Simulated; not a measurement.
# The hydrogen on a lattice site H_Br in KBr (Fm-3m) at charge −1, part 2 of 2

How does the lattice of KBr (Fm-3m) respond to H_Br at charge −1, and which states lie at the filling edge? The model is a cell of 54 host atoms with 1 Br taken out and 1 H put in.

Plane-wave PAW DFT, PBEsol; relaxation and single points of a defect supercell at fixed charge in a uniform background.

So far: Starting point; Relaxation, PBEsol.

### 3. Single point

Level of this step: plane-wave PAW DFT, PBEsol; single point of a charged defect supercell on the structure relaxed with PBEsol; PAW set soft_1.

The relaxed structure is kept and the sampling changed to a 2×2×2 shifted mesh. This run also reports how far each state near the gap is spread, and the spin density at the nuclei.

The sampling is now a 2×2×2 shifted mesh.

qm1_M1.point/input.yaml

```yaml
crystal:
  checkpoint: "../qm1_M1.relax.run"
  host: checkpoint
total_charge: -1
basis:
  ecutwfc: 420
  xc_grid: 2
hamiltonian:
  xc: pbesol
  pseudopotentials: { kind: paw, paw: { folder: soft_1 }, xc_functional: pbe }
kpoints:
  mp_grid: { grid: [2, 2, 2], shift: [0.5, 0.5, 0.5] }
magnetization:
  spin_polarized: true
  initial_magnetization: 1
  spin_locking: { lock_magnetization: hard }
scf:
  occupations: { method: fermi_dirac, width: 0.01 }
  max_iter: 80
output:
  forces: true
  eigenvalues: true
  charged_corrections:
    epsilon: 2.62
    static_epsilon: 5.31
    defect_position: [0.5, 0.5, 0.5]
  eigenstates: { localisation: true }
  populations: true
  efg: {}
  band_densities: [{ bands: [v1, v1] }, { bands: [c1, c1] }]
  write_density: true
  write_potential: true
  volumetric_format: npy
checkpoint:
  read: "../qm1_M1.relax.run"
  write: "../qm1_M1.point.run"
  compress: false
  write_wavefunctions: false
  write_every: 100000
```

Command:

```sh
$ dft run input.yaml --threads 8 --pin off --max-ram 15073MiB --backend cpu --events-out ev --progress --plain --runs-dir out
```

Numbers of over 12 decimals in the logs are rounded to 6 here.

The log of the run:

```text
[...]
crystal.checkpoint: the structure is that of <dir>, a `relax` run, at its step 3: its result, under pbesol at a charge of -1 e; 54 atoms read, 0 with a starting moment; crystal.structure_sha256 for this input is
[...]
Crystal: 54 atoms, lattice volume = 1896.768 Å³
Basis set: ecut = 420 eV, 37117 PW (Γ), exchange–correlation on 192×192×192 points (8 copies of the dense FFT grid, shifted against one another)
Bands: 268, of which v1, the nominal top of the filled ones, is band 214 counted from 1 (213 counted from 0)
Symmetry: 1 space group operations
[...]
k-points: 4 of 8 (time reversal used)
[...]
Stability of the state it starts from, as read at its close in the collinear treatment: not read negative (Ritz values of 1 − χ₀K, real part plus size of imaginary part, from 0.99 to 1.8, by its mixing steps under no symmetry); [...]
Starting moments: Σ|m| = 1 μB on 54 of 54 sites; this step starts from the density that it was given
[...]
iter 1 solved again at ethr=6.57e-7 eV; its pass at ethr=3.10e-3 eV (dr2=2.81e-3 eV) is discarded
[...]
SCF iter   7: F=-112181.930849 eV  HF=-112181.930849 eV  |F-HF|=1.28e-9  |Δ(HF+E_count)|=   2.19e-8  Δρ=1.03e-7 (↑1.03e-7 ↓9.72e-8)  dr2=1.14e-9  dr2_m=4.58e-11  M=1.000 μB ∫|m|=1.029 μB  ethr=5.77e-12  ⟨swp⟩=7.9  Hψ=10904  notcnv=0
SCF 1 converged in 7 iterations: F = -112181.930849 eV  dr2 = 1.14e-9
[...]
SCF converged after 7 iterations
[...]
Magnetization: 1.0000 μB (214.0000 up, 213.0000 down)
Absolute magnetization: 1.0306 μB (∫|ρ↑−ρ↓|, with the PAW one-centre terms)
[...]
Per-site moments (μB) at R_I (Å): [(0.0071289, 1.367955), (0.00246149, 1.348333), (0.00597368, 1.349039), [... 51 left out ...]
Free energy (F): -112181.930849 eV
[...]
Internal energy: -112181.930849 eV  (E = F + TS)
E sigma→0 (E₀):  -112181.930849 eV
Fermi energy:    5.735074 (↑ 6.065698, ↓ 4.006718) eV
[...]
--- Forces (eV/Å), atoms counted from 1 ---
  atom   1  K      0.00343138     0.00035463    -0.00182766
  atom   2  Br     0.00198725    -0.00218768    -0.00041009
  [... 25 atoms left out ...]
  atom  28  H     -0.00051578     0.00067780    -0.00074657
  atom  29  K      0.00642375     0.00498335     0.02174637
  [... 2 atoms left out ...]
  atom  32  Br    -0.00398032    -0.00316008     0.00481439
  atom  33  K      0.00612962     0.02021842     0.00689396
  [... 1 atom left out ...]
  atom  35  K     -0.01963565    -0.00740853    -0.00740750
  [... 8 atoms left out ...]
  atom  44  Br    -0.00254470    -0.00236601     0.00192724
  atom  45  K      0.01622378     0.00635178     0.00839765
  atom  46  Br     0.01095018     0.00675832     0.00766625
  atom  47  K     -0.00817737    -0.01854323    -0.00677188
  [... 3 atoms left out ...]
  atom  51  K     -0.00821483    -0.00863699    -0.02285068
  [... 3 atoms left out ...]
  max |Σ_I F_I| component: 8.37e-8 eV/Å
--- PAW observables at the nuclei: V_zz in 10²¹ V/m², potentials from the cell's mean, atoms counted from 1 ---
  [... 54 lines on atoms farther from the defect left out ...]
  atom  28  H  V_zz =    +0.003025   η = 0.2796   by run symmetry: allowed
            electrostatic potential = -40.024181 V   contact ρ = 2.375037 e/Å³   contact ρ_s (e/Å³): all electrons +0.019156, valence +0.019302
  atom  29  K  V_zz =    +0.437513   η = 0.1103   by run symmetry: allowed
[...]
atom  32  Br V_zz =    +0.853801   η = 0.7427   by run symmetry: allowed
[...]
atom  33  K  V_zz =    +0.444600   η = 0.1051   by run symmetry: allowed
[...]
atom  35  K  V_zz =    +0.445931   η = 0.0856   by run symmetry: allowed
[...]
atom  44  Br V_zz =    +0.857270   η = 0.7610   by run symmetry: allowed
[...]
atom  45  K  V_zz =    +0.446767   η = 0.0843   by run symmetry: allowed
[...]
atom  46  Br V_zz =    +0.932688   η = 0.7975   by run symmetry: allowed
[...]
atom  47  K  V_zz =    +0.441481   η = 0.1048   by run symmetry: allowed
[...]
atom  51  K  V_zz =    +0.442532   η = 0.1152   by run symmetry: allowed
[...]
--- Charged-cell corrections in eV (Makov–Payne, q = -1.000 e, ε = 2.620 of the electrons, 5.310 with the ions) ---
[...]
E_corr1          = +0.641193  (monopole, q²α_M/2εL)
  F Makov-Payne    = n/a  (the rows are of the electrons' constant alone; dft place-levels tells what screens the charge)
[...]
--- Band table (eV; the first three rows and the last of 8) ---
[...]
[... further k-points left out ...]
--- Löwdin populations: 54 sites ---
  site symbol       q [e]    m [muB]
     0      K      8.3187     0.0389
     1     Br      7.6687     0.0069
  [... 25 atoms left out ...]
    27      H      1.5606     0.0117
    28      K      8.3223     0.0216
  [... 2 atoms left out ...]
    31     Br      7.6694     0.0063
    32      K      8.3223     0.0216
  [... 1 atom left out ...]
    34      K      8.3224     0.0216
  [... 8 atoms left out ...]
    43     Br      7.6695     0.0063
    44      K      8.3225     0.0215
    45     Br      7.6694     0.0058
    46      K      8.3224     0.0216
  [... 3 atoms left out ...]
    50      K      8.3222     0.0216
  [... 3 atoms left out ...]
  spilling = 0.003592 (of n_electrons = 427.000000)
--- Band densities, each state counted as filled ---
  window                                       electrons  max residual (eV)  cut levels
  bands: [v1, v1]                    1.000000 + 1.000000             4.4e-4           0
  bands: [c1, c1]                    1.000000 + 1.000000             2.3e-4           0
```

Elapsed: 6.6 min, on 8 threads of Arm Neoverse N1, shared host; peak memory 11 GiB.

Under PBEsol at a 2×2×2 shifted mesh the largest force component on this structure is 0.02 eV/Å.

From eigenstates.tsv, first k-point; energies on the run's zero. The participation number counts the atoms that a state is spread over, of 54; bands count from 0.

| spin | band | energy (eV) | occupation | participation | largest share on | share |
| --- | --- | --- | --- | --- | --- | --- |
| down | 207 | 0.833 | 1.00 | 21.9 | Br6 | 0.08 |
| down | 208 | 0.833 | 1.00 | 21.6 | Br38 | 0.08 |
| down | 209 | 0.894 | 1.00 | 25.3 | Br38 | 0.06 |
| down | 210 | 0.977 | 1.00 | 26.6 | Br42 | 0.05 |
| down | 211 | 0.978 | 1.00 | 26.6 | Br38 | 0.05 |
| down | 212 | 2.410 | 1.00 | 1.4 | H28 | 0.83 |
| down | 213 | 5.582 | 0.00 | 53.0 | K1 | 0.02 |
| down | 214 | 6.563 | 0.00 | 50.4 | H28 | 0.04 |
| down | 215 | 6.844 | 0.00 | 25.7 | H28 | 0.10 |
| down | 216 | 6.845 | 0.00 | 25.8 | H28 | 0.10 |
| down | 217 | 6.969 | 0.00 | 51.0 | H28 | 0.04 |
| up | 208 | 0.828 | 1.00 | 21.7 | Br38 | 0.08 |
| up | 209 | 0.888 | 1.00 | 25.4 | Br38 | 0.06 |
| up | 210 | 0.973 | 1.00 | 26.6 | Br42 | 0.05 |
| up | 211 | 0.973 | 1.00 | 26.6 | Br38 | 0.05 |
| up | 212 | 2.382 | 1.00 | 1.5 | H28 | 0.83 |
| up | 213 | 5.521 | 1.00 | 53.0 | K1 | 0.02 |
| up | 214 | 6.509 | 0.00 | 51.2 | H28 | 0.04 |
| up | 215 | 6.787 | 0.00 | 26.0 | H28 | 0.10 |
| up | 216 | 6.788 | 0.00 | 26.1 | H28 | 0.10 |
| up | 217 | 6.912 | 0.00 | 51.5 | H28 | 0.03 |
| up | 218 | 6.972 | 0.00 | 51.5 | K15 | 0.03 |

Valence electrons by atom (Löwdin), nearest atoms first, with the excess over far atoms of the same element, which can also hold differences between inequivalent host sites (the log counts sites from 0):

| atom | distance from the centre (Å) | electrons | excess |
| --- | --- | --- | --- |
| H28 | 0.00 | 1.561 | - |
| K45 | 3.12 | 8.322 | 0.009 |
| K47 | 3.13 | 8.322 | 0.009 |
| K35 | 3.13 | 8.322 | 0.009 |
| K51 | 3.13 | 8.322 | 0.009 |
| K33 | 3.13 | 8.322 | 0.009 |
| K29 | 3.14 | 8.322 | 0.009 |
| Br32 | 4.60 | 7.669 | 0.001 |

The atoms' spheres hold 0.22 of the 1 μB, none over 0.02 μB.

Contact couplings A = (2/3) μ0 ge μB gN μN ρs / (2S h), for each element's most abundant magnetic isotope:

| atom | isotope | distance from the centre (Å) | contact spin density (e/Å³) | A (MHz) |
| --- | --- | --- | --- | --- |
| Br54 | 79Br | 8.02 | 1.34 | 222.4 |
| Br2 | 79Br | 8.02 | 1.33 | 221.6 |
| Br18 | 79Br | 6.51 | 1.25 | 208.6 |
| Br14 | 79Br | 6.51 | 1.25 | 208.5 |
| Br6 | 79Br | 6.50 | 1.25 | 208.5 |
| Br50 | 79Br | 6.50 | 1.25 | 208.3 |
| Br42 | 79Br | 6.50 | 1.25 | 208.3 |
| Br38 | 79Br | 6.51 | 1.25 | 207.9 |
| Br36 | 79Br | 8.02 | 1.21 | 201.6 |
| Br48 | 79Br | 8.02 | 1.21 | 201.2 |

Spin density in the ac plane at fractional y = 0.500, through the centre, with atoms of Br and H within 0.45 Å of it.

Ten even steps from '0' (-0.25 × 1e-3 e/Å³) to '9' (8.57 × 1e-3 e/Å³), each cell a mean:
```
111000111111110000001111111000001111111
100000000111100000000011111000000001111
100001100001110001110000111000011000111
110001110000110001111000011000011100011
110000100000111000000100001100000110001
111100000000011100000000001110000000000
111110000000111110000000000111100000000
111111111111111100000000000011111110011
100000011111111000000000000000000111111
000000000111100000000000000000000001111
100011000000000011210000000000011000011
100011100000000001495100000000000100001
110000110000000000145310000000000110000
111000000000000000001110000010000000000
111110000000000000000000011111100000000
111111110000000000000000111111111100001
100000111111100000000001111100000111111
100000000111100000000001111000000001111
100001000001110000000000111000000000011
100011110000110000100000011000000100001
110000111000111000011100001100001110001
111100000000011100000000001110000000001
111111000000011111000000001111100000001
111111111001111111111000011111111111111
```
Columns run along a (13.9 Å), rows up along c (13.9 Å). Atoms in or near the plane, at fractional coordinates: Br at (0.17, 0.17), Br at (0.17, 0.50), Br at (0.17, 0.83), Br at (0.50, 0.17), H at (0.50, 0.50), Br at (0.50, 0.83), Br at (0.83, 0.17), Br at (0.83, 0.50), Br at (0.83, 0.83).

Valence density in the ac plane at fractional y = 0.500, through the centre, with atoms of Br and H within 0.45 Å of it. It is the smooth field of the valence electrons, not physical close to the nuclei.

Ten even steps from '0' (0.0 e/Å³) to '9' (1.1 e/Å³), each cell a mean:
```
000000000000000000000000000000000000000
001222210000000122221000000012332100000
001489863100000148986210000014898631000
001387158410000149716841000014971584100
000148659730000014865972000001486597300
000002577621000001257752100000025775210
000000011110000000001111000000000111100
000000000000000000000000000000000000000
000000000000000000000000000000000000000
001233210000000000000000000012332100000
001489863100000001211000000015898620000
001387158410000001495100000014961683100
000148759830000000145210000001586597200
000002577521000000001100000000125775210
000000011110000000000000000000000111100
000000000000000000000000000000000000000
000000000000000000000000000000000000000
001233210000000123321000000012332100000
001489863100000148986310000015898631000
001497158410000148715841000014961584100
000148659720000014866973000001486597200
000002577521000000247752100000025775210
000000011110000000001111000000000111100
000000000000000000000000000000000000000
```
Columns run along a (13.9 Å), rows up along c (13.9 Å). Atoms in or near the plane, at fractional coordinates: Br at (0.17, 0.17), Br at (0.17, 0.50), Br at (0.17, 0.83), Br at (0.50, 0.17), H at (0.50, 0.50), Br at (0.50, 0.83), Br at (0.83, 0.17), Br at (0.83, 0.50), Br at (0.83, 0.83).

Electrostatic potential energy in the ac plane at fractional y = 0.500, through the centre, with atoms of Br and H within 0.45 Å of it. With pseudopotentials it is smooth inside the atoms' cores, unlike the true potential.

Ten even steps from '0' (-58 eV) to '9' (7 eV), each cell a mean:
```
999999999999999999999999999999999999999
999999999999999999999999999999999999999
999863479999999985347999999998534699999
999850004899999984000489999998400048999
999984101699999998410169999999841016999
999999766799999999976679999999997668999
999999999999999999999999999999999999999
999999999999999999999999999999999999999
999999999999999999999999999999999999999
999999999999999999999999999999999999999
999853469999999999999999999998534799999
999850004899999999857999999998400058999
999984101699999999977999999999841026999
999999866799999999999999999999997668999
999999999999999999999999999999999999999
999999999999999999999999999999999999999
999999999999999999999999999999999999999
999999999999999999899999999999999999999
999853469999999985346899999998534699999
999840004899999984000489999998400048999
999984101699999998410269999999841026999
999999766899999999986689999999998668999
999999999999999999999999999999999999999
999999999999999999999999999999999999999
```
Columns run along a (13.9 Å; values clipped at the 3rd and 97th percentile), rows up along c (13.9 Å). Atoms in or near the plane, at fractional coordinates: Br at (0.17, 0.17), Br at (0.17, 0.50), Br at (0.17, 0.83), Br at (0.50, 0.17), H at (0.50, 0.50), Br at (0.50, 0.83), Br at (0.83, 0.17), Br at (0.83, 0.50), Br at (0.83, 0.83).

From the caveats of place-levels on the PBEsol run of this state at a 2×2×2 shifted mesh, each cut to its opening words:

- charge −1 (1 μB): it parts from the run at its places by a charge that spreads by about 4.6 Å along one vector (2 Å or more is wide), by its potential at epsilon 2.62, taken for [...]
- charge −1 (1 μB): a band-filling correction moves a carrier to the host's band edge, which changes its energy by -0.662 eV
- charge −1 (1 μB): its alignment with the host at atomic sites is doubtful: the cell is too small to show whether the defect's potential has decayed: take a larger one
- charge −1 (1 μB): its moments are held at its close (magnetization.spin_locking), by a field of 0.153 eV a Bohr magneton, and its energy and levels are of the state that this [...]

### 4. Summary of results

```yaml
charge: −1
total_moment: 1.00 μB, locked in the input
energy_gained_in_the_first_finished_relaxation_of_this_state_as_set_up: 0.20 eV, from the randomly displaced start
largest_displacement_from_the_ideal_sites: 0.15 Å
neighbours_of_h28: K 3.13, K 3.13, K 3.13, K 3.13, K 3.13, K 3.13 Å
move_of_h28_off_its_site: 0.00 Å
states_at_the_filling_edge: highest filled above lowest empty
```

**Reading.** At charge −1 the cell relaxes by 0.20 eV from its start (a figure that depends in part on that start) in its first finished relaxation; after the last one (PBEsol) atoms stand up to 0.15 Å from the ideal sites. place-levels (PBEsol) holds charge −1 at 1 μB, and puts (0/−1) at 4.38 eV (with band filling) above the valence top, with a gap of 4.34 eV. The energy fell by 0.203 eV from the randomly displaced start; against the sites as typed, K45 ends farthest off, by 0.15 Å, once the mean shift is taken out. Against a neutral run at the same places, place-levels reads the difference in charge as wide (4.59 Å where it is widest against the cell, wide from 1.96 Å); the carrier so read can be that of either run. Under PBEsol at a 2×2×2 shifted mesh, the highest filled level lies above the lowest empty one, over k-points or spin channels, under a smearing of 0.01 eV. Under PBEsol at a 2×2×2 shifted mesh, the place-levels run that reads this state adds a band-filling term of -0.66 eV, which it does where it finds carriers beyond a band edge of the host. Under PBEsol the spin or a carrier reads as spread out; as far as it is, those hyperfine couplings shrink as the cell grows and aren't those of a centre alone. What this leaves open: PBEsol makes the gap too small and tends to spread out bound carriers.

[Logs are printed without paths, hosts, clocks, repeated set-up lines and the standing remarks that a program may print on its own settings, such as how far it seeks lower states.]

[Hosts, paths, dates, database ids (printed as entryN), source tags and the programs' standing remarks are cut or masked in the printed files.]

[A defect's name tells the site on which it was built; relaxed atoms can leave that site.]

[For some hosts the program warned that the k-mesh of the response run may be too coarse for force constants and the static dielectric constant; such warnings are not shown here.]
